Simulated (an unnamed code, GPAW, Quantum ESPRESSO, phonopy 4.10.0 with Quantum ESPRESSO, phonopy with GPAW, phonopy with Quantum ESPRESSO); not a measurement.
## NaH: heat capacity C_V against temperature, fitted and tested on a withheld row

System: NaH, 1 Na and 1 H in the cell, space group Fm-3m. Cell as run: a = 3.389, b = 3.389, c = 3.389 Å, angles 60.0, 60.0, 60.0°, 2 atoms.

Method: DFT PBEsol, scalar-relativistic, plane waves, PseudoDojo norm-conserving pseudopotentials (phonopy 4.10.0 with Quantum ESPRESSO 7.5). Settings shared by all rows: X PBEsol, P PseudoDojo norm-conserving, cutoff 76 Ry, smearing width 0.002 Ry, 4×4×4 k-mesh, own relaxed cell on, 2×2×2 supercell, displacement 0.01 Å, n displaced cells 2. These are harmonic frequencies at zero temperature: anharmonic shifts and linewidths and thermal expansion are left out. The q mesh stands for a supercell only 6.8 Å across, so branches between the solved wavevectors are rough.

Harmonic thermodynamic functions per atom, summed by phonopy over a mesh off the zone centre; melting is ignored.

Computed values, one withheld:

```
temperature (K)  heat capacity C_V (J/mol-atom/K)
              0                              0.00
             50                              2.43
            100                              7.58
            200                             13.16
            300                             17.14
            400                             19.68
            500                             21.25
            600                                 ?
            700                             22.88
            800                             23.33
            900                             23.65
           1000                             23.88
```

Fit the rows given and predict the heat capacity C_V at temperature = 600 K.

**Law.** At high temperature the harmonic heat capacity approaches 3R as C_V = 3R (1 − Θ²/20T²), a straight line in 1/T², with Θ the second-moment Debye temperature. Only rows above 0.85 × 3R are used. In symbols, C_V = c0 + c1 (10⁴/T²), with heat capacity C_V in J/mol-atom/K.

**Fit.** Least squares on 5 rows: the means are 0.0196758 for 10⁴/T² and 22.998 for the value; the sums about the means are Sxx = 5.7737e-4 and Sxy = -0.0502711. So c1 = Sxy/Sxx = -87.0698 and c0 = 22.998 − c1 × 0.0196758 = 24.7112.

```csv
temperature (K),10⁴/T²,computed,fit,computed − fit
500,0.04,21.25,21.228,0.022
700,0.020408,22.88,22.934,-0.054
800,0.015625,23.33,23.351,-0.021
900,0.012346,23.65,23.636,0.014
1000,0.01,23.88,23.841,0.039
```

The intercept, 24.71, stands against 3R = 24.94 J/(mol K). From the slope, Θ = √(−20 × 10⁴ c1 / c0) = 839 K. The 1/T⁴ term that the line leaves out flattens the slope, so this Θ is somewhat low.

**Prediction.** At temperature = 600 K, 10⁴/T² = 0.027778, so the law predicts 22.293 J/mol-atom/K. The computed value is 22.23 J/mol-atom/K, 0.063 below the prediction (0.3 % of it). The row lies between fitted rows, so this is an interpolation. The miss is 1.9 times the rms residual of the fit, 0.033.

Run time: 2 min on 4 threads of Arm Neoverse V2, shared host (Quantum ESPRESSO, forces on displaced supercells, PBEsol, NaH, 2 atoms in the unit cell, k-mesh 4×4×4, supercell 2×2×2).

[Host names and launcher messages were left out of these logs when they were recorded.]

[Logs are printed without paths, hosts, clocks, repeated set-up lines and the standing remarks that a program may print on its own settings, such as how far it seeks lower states.]

[Hosts, paths, dates, database ids (printed as entryN), source tags and the programs' standing remarks are cut or masked in the printed files.]
